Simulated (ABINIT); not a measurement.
**Ga2O3 (R-3c): changed settings of a GW run in ABINIT**

What do changed inputs do to GW on Ga2O3 (R-3c)?

Main program and level: ABINIT 10.8.3; PBE and many-body steps on it, plane waves.

## 1. The structure

Symmetry: R-3c, No. 167, trigonal system. Conventional cell: a = 4.997 Å, b = 4.997 Å, c = 13.451 Å, α = 90.00°, β = 90.00°, γ = 120.00°. Nearest to Ga lie 6 O at 1.93 to 2.08 Å. O has 4 Ga at 1.93 to 2.08 Å nearest. Farther neighbours and most contacts between anions are not listed.

The cell and positions are those that the Materials Project relaxed with its own functionals (PBE, PBE+U or r2SCAN), kept fixed. This is not the form that Ga2O3 usually takes at ambient conditions.

## 2. Screening, 2×2×2 mesh, 92 bands, screening to 87.1 eV

This step: ABINIT 10.8.3; RPA screening on PBE, plane waves, norm-conserving pseudopotentials.

The RPA dielectric matrix is built and inverted for each q.

run.abi

```
acell 3*1.0 Angstrom
rprim 
  2.498699193881 1.442624652211 4.483549768500
  -2.498699193881 1.442624652211 4.483549768500
  0.000000000000 -2.885249304422 4.483549768500
ntypat 2
znucl 31 8
natom 10
typat 1 1 1 1 2 2 2 2 2 2
xred 
  0.855585580000 0.855585580000 0.855585580000
  0.644414420000 0.644414420000 0.644414420000
  0.144414420000 0.144414420000 0.144414420000
  0.355585580000 0.355585580000 0.355585580000
  0.750000000000 0.446832820000 0.053167180000
  0.446832820000 0.053167180000 0.750000000000
  0.053167180000 0.750000000000 0.446832820000
  0.250000000000 0.553167180000 0.946832820000
  0.946832820000 0.250000000000 0.553167180000
  0.553167180000 0.946832820000 0.250000000000
pp_dirpath "pseudos"
pseudos "Ga.upf, O.upf"
ecut 45
ngkpt 2 2 2
nshiftk 1
shiftk 0 0 0
kptopt 1
chksymbreak 0
istwfk *1
occopt 1
irdwfk 1
optdriver 3
nband 92
ecuteps 3.2
inclvkb 2
awtr 1
symchi 1
indata_prefix "in"
outdata_prefix "out"
tmpdata_prefix "tmp"
```

The run is started by

```sh
$ OMP_NUM_THREADS=1 mpirun -n 4 abinit run.abi > log
```

The program printed:

```text
.Version 10.8.3 of ABINIT. v10.8.2 released Aug 2026.

 Symmetries : space group R-3 c (#167); Bravais hR (rhombohedral)
[... echo of the input left out ...]
== DATASET  1 ==================================================================
-   mpi_nproc: 4, omp_nthreads: 1 (-1 if OMP is not activated)

--- !DatasetInfo
iteration_state: {dtset: 1, }
dimensions: {natom: 10, nkpt: 4, mband: 92, nsppol: 1, nspinor: 1, nspden: 1, mpw: 9454, }
cutoff_energies: {ecut:  45.0, pawecutdg:  -1.0, }
electrons: {nelect:   1.20000000E+02, charge:   0.00000000E+00, occopt:   1.00000000E+00, tsmear:   1.00000000E-02, }

 SCREENING: Calculation of the susceptibility and dielectric matrices

 Based on a program developped by R.W. Godby, V. Olevano, G. Onida, and L. Reining.
 Incorporated in ABINIT by V. Olevano, G.-M. Rignanese, and M. Torrent.
.Using double precision arithmetic ; gwpc =  8

[... cell and pseudopotentials left out ...]
--------------------------------------------------------------------------------

 ==== K-mesh for the wavefunctions ====
 Number of points in the irreducible wedge :     4
[... list of points left out ...]
 Together with 12 symmetry operations and time-reversal symmetry
 yields     8 points in the full Brillouin Zone.

 ==== Q-mesh for the screening function ====
 Number of points in the irreducible wedge :     4
[... list of points left out ...]
 Together with 12 symmetry operations and time-reversal symmetry
 yields     8 points in the full Brillouin Zone.

 setmesh: FFT mesh size selected  =    40x   40x   40
          total number of points  =        64000

 vcoul_init : cutoff-mode = AUXILIARY_FUNCTION
 q-points for optical limit:   1
     1)      0.000010    0.000020    0.000030

- screening: taking advantage of time-reversal symmetry
- Maximum band index for partially occupied states nbvw = 60
- Remaining bands to be divided among processors   nbcw = 32
- Number of bands treated by each node ~8

 Number of electrons calculated from density =  120.0000; Expected =  120.0000
 average of density, n =  0.183377
 r_s =    1.0919
 omega_plasma =   41.3074 [eV]

 calculating chi0 at frequencies [eV] :
  1    0.000000E+00    0.000000E+00
  2    0.000000E+00    4.130738E+01

--------------------------------------------------------------------------------
  q-point number  1        q = ( 0.000000, 0.000000, 0.000000) [r.l.u.]
--------------------------------------------------------------------------------
[... chi0 elements left out ...]
 For q-point:  0.000010 0.000020 0.000030
  dielectric constant =   4.8574
  dielectric constant without local fields =   4.9564

  Average fulfillment of the sum rule on Im[epsilon] for q-point    1 :     13.27  [%]
[... wings left out ...]
  q-point number  2        q = ( 0.500000, 0.000000, 0.000000) [r.l.u.]
--------------------------------------------------------------------------------
[... chi0 elements left out ...]
  Average fulfillment of the sum rule on Im[epsilon] for q-point    2 :     17.49  [%]

 [... 2 further q-points ...]
```

The job ended after 27 s (4 MPI ranks of Arm Neoverse V2, shared host; peak memory 2 GiB).

Numbers from this step:

```
ε∞ with local fields, on this mesh, along the program's q direction : 4.857
the same without local fields                                       : 4.956
plasma frequency                                                    : 41.31 eV
plane waves in the screening matrix                                 : 175
```

Local fields lower ε∞ by 2 %. On a Γ-centred mesh this coarse the value itself is usually too large, while a short band sum pulls it down.

## 3. Base

The self-energy is evaluated for the states that the input lists, and the levels follow from it, in one-shot runs by the linearised quasiparticle equation.

This step: G0W0 on PBE, plane waves, norm-conserving pseudopotentials.

Changes to run.abi since step 2:

```diff
@@ -31,8 +31,17 @@
 irdwfk 1
-optdriver 3
+optdriver 4
 nband 92
+gwcalctyp 0
+ecutsigx 45
+symsigma 1
+nkptgw 2
+kptgw 
+  0.5000000000 0.5000000000 0.0000000000
+  0.0000000000 0.0000000000 0.0000000000
+bdgw 
+  59 62
+  59 62
 ecuteps 3.2
-inclvkb 2
-awtr 1
-symchi 1
+irdscr 1
+ppmodel 1
 indata_prefix "in"
```

The program printed:

```text
.Version 10.8.3 of ABINIT. v10.8.2 released Aug 2026.

 Symmetries : space group R-3 c (#167); Bravais hR (rhombohedral)
[... echo of the input left out ...]
== DATASET  1 ==================================================================
-   mpi_nproc: 4, omp_nthreads: 1 (-1 if OMP is not activated)

--- !DatasetInfo
iteration_state: {dtset: 1, }
dimensions: {natom: 10, nkpt: 4, mband: 92, nsppol: 1, nspinor: 1, nspden: 1, mpw: 9454, }
cutoff_energies: {ecut:  45.0, pawecutdg:  -1.0, }
electrons: {nelect:   1.20000000E+02, charge:   0.00000000E+00, occopt:   1.00000000E+00, tsmear:   1.00000000E-02, }

 SIGMA: Calculation of the GW corrections

 Based on a program developped by R.W. Godby, V. Olevano, G. Onida, and L. Reining.
 Incorporated in ABINIT by V. Olevano, G.-M. Rignanese, and M. Torrent.
.Using double precision arithmetic ; gwpc =  8

[... cell and pseudopotentials left out ...]
--------------------------------------------------------------------------------

 ==== K-mesh for the wavefunctions ====
 Number of points in the irreducible wedge :     4
[... list of points left out ...]
 Together with 12 symmetry operations and time-reversal symmetry
 yields     8 points in the full Brillouin Zone.

 ==== Q-mesh for screening function ====
 Number of points in the irreducible wedge :     4
[... list of points left out ...]
 Together with 12 symmetry operations and time-reversal symmetry
 yields     8 points in the full Brillouin Zone.

 vcoul_init : cutoff-mode = AUXILIARY_FUNCTION
 q-points for optical limit:   1
     1)      0.000010    0.000020    0.000030
 setmesh: FFT mesh size selected  =    64x   64x   64
          total number of points  =       262144

 Number of electrons calculated from density =  120.0000; Expected =  120.0000
 average of density, n =  0.183377
 r_s =    1.0919
 omega_plasma =   41.3074 [eV]

 === KS Band Gaps ===
  >>>> For spin  1
   Minimum direct gap =   3.0665 [eV], located at k-point      :   0.0000  0.0000  0.0000
   Fundamental gap    =   2.9629 [eV], Top of valence bands at :   0.5000  0.5000  0.0000
                                       Bottom of conduction at :   0.0000  0.0000  0.0000
 SIGMA fundamental parameters:
 PLASMON POLE MODEL  1
 number of plane-waves for SigmaX                 9445
 number of plane-waves for SigmaC and W            175
 number of plane-waves for wavefunctions          9445
 number of bands                                    92
 number of independent spin polarizations            1
 number of spinorial components                      1
 number of k-points in IBZ                           4
 number of q-points in IBZ                           4
 number of symmetry operations                      12
 number of k-points in BZ                            8
 number of q-points in BZ                            8
 number of frequencies for dSigma/dE                 9
 frequency step for dSigma/dE [eV]                0.25
 number of omega for Sigma on real axis              0
 max omega for Sigma on real axis  [eV]           0.00
 zcut for avoiding poles [eV]                     0.10

 EPSILON^-1 parameters (SCR file):
 dimension of the eps^-1 matrix on file            175
 dimension of the eps^-1 matrix used               175
 number of plane-waves for wavefunctions          9445
 number of bands                                    92
 number of q-points in IBZ                           4
 number of frequencies                               2
 number of real frequencies                          1
 number of imag frequencies                          1

 matrix elements of self-energy operator (all in [eV])

 Perturbative Calculation

--- !SelfEnergy_ee
iteration_state: {dtset: 1, }
kpoint     : [   0.500,    0.500,    0.000, ]
spin       : 1
KS_gap     :    6.680
QP_gap     :    8.947
Delta_QP_KS:    2.267
data: !SigmaeeData |
     Band     E0 <VxcDFT>   SigX SigC(E0)      Z dSigC/dE  Sig(E)    E-E0       E
       59   5.594 -21.402 -26.059   4.963   0.796  -0.256 -21.159   0.243   5.837
       60   5.700 -21.147 -25.902   5.047   0.795  -0.257 -20.915   0.232   5.932
       61  12.380 -18.003 -12.365  -2.641   0.834  -0.199 -15.504   2.499  14.880
       62  12.577 -18.295 -12.612  -2.507   0.831  -0.204 -15.657   2.638  15.215

--- !SelfEnergy_ee
iteration_state: {dtset: 1, }
kpoint     : [   0.000,    0.000,    0.000, ]
spin       : 1
KS_gap     :    3.066
QP_gap     :    4.633
Delta_QP_KS:    1.567
data: !SigmaeeData |
     Band     E0 <VxcDFT>   SigX SigC(E0)      Z dSigC/dE  Sig(E)    E-E0       E
       59   5.597 -20.676 -25.396   5.053   0.794  -0.259 -20.412   0.264   5.861
       60   5.597 -20.676 -25.396   5.053   0.794  -0.259 -20.412   0.264   5.861
       61   8.663 -16.160 -11.475  -2.525   0.848  -0.180 -14.329   1.831  10.494
       62  12.517 -17.531 -11.803  -2.553   0.838  -0.194 -14.871   2.660  15.177

== END DATASET(S) ==============================================================
================================================================================

 -outvars: echo values of variables after computation  --------
           etotal      0.0000000000E+00
            nband          92
             nkpt           4
          spgroup         167
 [... the other variables as echoed above ...]

 Calculation completed.
```

It took 5.8 s on 4 MPI ranks; peak memory 1.6 GiB.

Numbers from this step:

| Property | Result |
| --- | --- |
| G0W0 gap on the points computed | 4.562 eV |
| starting gap on the mesh | 2.963 eV |
| k of the valence top | 0.5, 0.5, 0 |
| k of the conduction bottom | 0, 0, 0 |
| Z at the valence top | 0.795 |
| Z at the conduction bottom | 0.848 |
| least direct G0W0 gap on the computed points | 4.633 eV |

The gap on the mesh goes from 2.96 eV to 4.56 eV, a correction of +1.60 eV.

## 4. Exchange cutoff

Changes to run.abi since step 3:

```diff
@@ -34,3 +34,3 @@
 gwcalctyp 0
-ecutsigx 45
+ecutsigx 13.5
 symsigma 1
```

The program printed:

```text
.Version 10.8.3 of ABINIT. v10.8.2 released Aug 2026.

 Symmetries : space group R-3 c (#167); Bravais hR (rhombohedral)
[... echo of the input left out ...]
== DATASET  1 ==================================================================
-   mpi_nproc: 4, omp_nthreads: 1 (-1 if OMP is not activated)

--- !DatasetInfo
iteration_state: {dtset: 1, }
dimensions: {natom: 10, nkpt: 4, mband: 92, nsppol: 1, nspinor: 1, nspden: 1, mpw: 9454, }
cutoff_energies: {ecut:  45.0, pawecutdg:  -1.0, }
electrons: {nelect:   1.20000000E+02, charge:   0.00000000E+00, occopt:   1.00000000E+00, tsmear:   1.00000000E-02, }

 SIGMA: Calculation of the GW corrections

 Based on a program developped by R.W. Godby, V. Olevano, G. Onida, and L. Reining.
 Incorporated in ABINIT by V. Olevano, G.-M. Rignanese, and M. Torrent.
.Using double precision arithmetic ; gwpc =  8

[... cell and pseudopotentials left out ...]
--------------------------------------------------------------------------------

 ==== K-mesh for the wavefunctions ====
 Number of points in the irreducible wedge :     4
[... list of points left out ...]
 Together with 12 symmetry operations and time-reversal symmetry
 yields     8 points in the full Brillouin Zone.

 ==== Q-mesh for screening function ====
 Number of points in the irreducible wedge :     4
[... list of points left out ...]
 Together with 12 symmetry operations and time-reversal symmetry
 yields     8 points in the full Brillouin Zone.

 vcoul_init : cutoff-mode = AUXILIARY_FUNCTION
 q-points for optical limit:   1
     1)      0.000010    0.000020    0.000030
 setmesh: FFT mesh size selected  =    48x   48x   48
          total number of points  =       110592

 Number of electrons calculated from density =  120.0000; Expected =  120.0000
[...]
number of omega for Sigma on real axis              0
 max omega for Sigma on real axis  [eV]           0.00
 zcut for avoiding poles [eV]                     0.10

 EPSILON^-1 parameters (SCR file):
 dimension of the eps^-1 matrix on file            175
 dimension of the eps^-1 matrix used               175
 number of plane-waves for wavefunctions          9445
 number of bands                                    92
 number of q-points in IBZ                           4
 number of frequencies                               2
 number of real frequencies                          1
 number of imag frequencies                          1

 matrix elements of self-energy operator (all in [eV])

 Perturbative Calculation

--- !SelfEnergy_ee
iteration_state: {dtset: 1, }
kpoint     : [   0.500,    0.500,    0.000, ]
spin       : 1
KS_gap     :    6.680
QP_gap     :    9.061
Delta_QP_KS:    2.381
data: !SigmaeeData |
     Band     E0 <VxcDFT>   SigX SigC(E0)      Z dSigC/dE  Sig(E)    E-E0       E
       59   5.594 -21.402 -25.497   4.963   0.796  -0.256 -20.711   0.691   6.285
       60   5.700 -21.147 -25.407   5.047   0.795  -0.257 -20.521   0.626   6.326
       61  12.380 -18.003 -11.757  -2.641   0.834  -0.199 -14.997   3.007  15.387
[...]
--- !SelfEnergy_ee
iteration_state: {dtset: 1, }
kpoint     : [   0.000,    0.000,    0.000, ]
spin       : 1
KS_gap     :    3.066
QP_gap     :    4.731
Delta_QP_KS:    1.665
data: !SigmaeeData |
     Band     E0 <VxcDFT>   SigX SigC(E0)      Z dSigC/dE  Sig(E)    E-E0       E
[...]
61   8.663 -16.160 -11.013  -2.525   0.848  -0.180 -13.938   2.223  10.886
       62  12.517 -17.531 -11.099  -2.553   0.838  -0.194 -14.281   3.250  15.767

== END DATASET(S) ==============================================================
================================================================================

 -outvars: echo values of variables after computation  --------
           etotal      0.0000000000E+00
            nband          92
             nkpt           4
          spgroup         167
 [... the other variables as echoed above ...]

 Calculation completed.
```

Run time: 5 s. Hardware: 4 MPI ranks; peak memory 1.4 GiB; 20 s of CPU time.

Numbers from this step:

| Property | Result |
| --- | --- |
| G0W0 gap on the points computed | 4.56 eV |
| starting gap on the mesh | 2.963 eV |
| k of the valence top | 0.5, 0.5, 0 |
| k of the conduction bottom | 0, 0, 0 |
| Z at the valence top | 0.795 |
| Z at the conduction bottom | 0.848 |
| least direct G0W0 gap on the computed points | 4.731 eV |

## 5. Scissors in G

Changes to run.abi since step 4:

```diff
@@ -34,3 +34,3 @@
 gwcalctyp 0
-ecutsigx 13.5
+ecutsigx 45
 symsigma 1
@@ -46,2 +46,3 @@
 ppmodel 1
+mbpt_sciss 1.0 eV
 indata_prefix "in"
```

The program printed:

```text
.Version 10.8.3 of ABINIT. v10.8.2 released Aug 2026.

 Symmetries : space group R-3 c (#167); Bravais hR (rhombohedral)
[... echo of the input left out ...]
== DATASET  1 ==================================================================
-   mpi_nproc: 4, omp_nthreads: 1 (-1 if OMP is not activated)

--- !DatasetInfo
iteration_state: {dtset: 1, }
dimensions: {natom: 10, nkpt: 4, mband: 92, nsppol: 1, nspinor: 1, nspden: 1, mpw: 9454, }
cutoff_energies: {ecut:  45.0, pawecutdg:  -1.0, }
electrons: {nelect:   1.20000000E+02, charge:   0.00000000E+00, occopt:   1.00000000E+00, tsmear:   1.00000000E-02, }

 SIGMA: Calculation of the GW corrections

 Based on a program developped by R.W. Godby, V. Olevano, G. Onida, and L. Reining.
 Incorporated in ABINIT by V. Olevano, G.-M. Rignanese, and M. Torrent.
.Using double precision arithmetic ; gwpc =  8

[... cell and pseudopotentials left out ...]
--------------------------------------------------------------------------------

 ==== K-mesh for the wavefunctions ====
 Number of points in the irreducible wedge :     4
[... list of points left out ...]
 Together with 12 symmetry operations and time-reversal symmetry
 yields     8 points in the full Brillouin Zone.

 ==== Q-mesh for screening function ====
 Number of points in the irreducible wedge :     4
[... list of points left out ...]
 Together with 12 symmetry operations and time-reversal symmetry
 yields     8 points in the full Brillouin Zone.

 vcoul_init : cutoff-mode = AUXILIARY_FUNCTION
 q-points for optical limit:   1
     1)      0.000010    0.000020    0.000030
 setmesh: FFT mesh size selected  =    64x   64x   64
          total number of points  =       262144

 Number of electrons calculated from density =  120.0000; Expected =  120.0000
[...]
max omega for Sigma on real axis  [eV]           0.00
 zcut for avoiding poles [eV]                     0.10
 scissor energy [eV]                              1.00

 EPSILON^-1 parameters (SCR file):
 dimension of the eps^-1 matrix on file            175
 dimension of the eps^-1 matrix used               175
 number of plane-waves for wavefunctions          9445
 number of bands                                    92
 number of q-points in IBZ                           4
 number of frequencies                               2
 number of real frequencies                          1
 number of imag frequencies                          1

 matrix elements of self-energy operator (all in [eV])

 Perturbative Calculation

--- !SelfEnergy_ee
iteration_state: {dtset: 1, }
kpoint     : [   0.500,    0.500,    0.000, ]
spin       : 1
KS_gap     :    6.680
QP_gap     :    9.064
Delta_QP_KS:    2.384
data: !SigmaeeData |
     Band     E0 <VxcDFT>   SigX SigC(E0)      Z dSigC/dE  Sig(E)    E-E0       E
       59   5.594 -21.402 -26.059   4.989   0.797  -0.254 -21.137   0.264   5.858
       60   5.700 -21.147 -25.902   5.072   0.796  -0.256 -20.894   0.252   5.953
       61  12.380 -18.003 -12.365  -2.679   0.835  -0.197 -15.367   2.636  15.017
[...]
--- !SelfEnergy_ee
iteration_state: {dtset: 1, }
kpoint     : [   0.000,    0.000,    0.000, ]
spin       : 1
KS_gap     :    3.066
QP_gap     :    4.736
Delta_QP_KS:    1.670
data: !SigmaeeData |
     Band     E0 <VxcDFT>   SigX SigC(E0)      Z dSigC/dE  Sig(E)    E-E0       E
[...]
61   8.663 -16.160 -11.475  -2.561   0.849  -0.178 -14.206   1.955  10.618
       62  12.517 -17.531 -11.803  -2.592   0.839  -0.191 -14.738   2.793  15.310

== END DATASET(S) ==============================================================
================================================================================

 -outvars: echo values of variables after computation  --------
           etotal      0.0000000000E+00
            nband          92
             nkpt           4
          spgroup         167
 [... the other variables as echoed above ...]

 Calculation completed.
```

Elapsed: 5.8 s, on 4 MPI ranks; peak memory 1.6 GiB.

This step gave:

```yaml
g0w0_gap_on_the_points_computed: 4.665 eV
starting_gap_on_the_mesh: 2.963 eV
k_of_the_valence_top: 0.5, 0.5, 0
k_of_the_conduction_bottom: 0, 0, 0
z_at_the_valence_top: 0.796
z_at_the_conduction_bottom: 0.849
least_direct_g0w0_gap_on_the_computed_points: 4.736 eV
```

[end of part 1 of 2]

[Paths, hosts, dates, memory and timing lines, banners, echoed tables and standing remarks are left out of the program output.]

[Logs are printed without paths, hosts, clocks, repeated set-up lines and the standing remarks that a program may print on its own settings, such as how far it seeks lower states.]

[Runs of the session that timed out or met a known fault of the program may be left out.]

[Hosts, paths, dates, database ids (printed as entryN), source tags and the programs' standing remarks are cut or masked in the printed files.]

[G0W0 gaps are taken among the corrected bands and points alone; a level outside them can change the order at an edge.]

[Where the unnamed code stands beside ABINIT at settings called matched, ABINIT's density can come from a denser mesh and the files from another edition; pairs whose starting gaps differed by over 0.03 eV were left out, so agreement reads better than it is.]
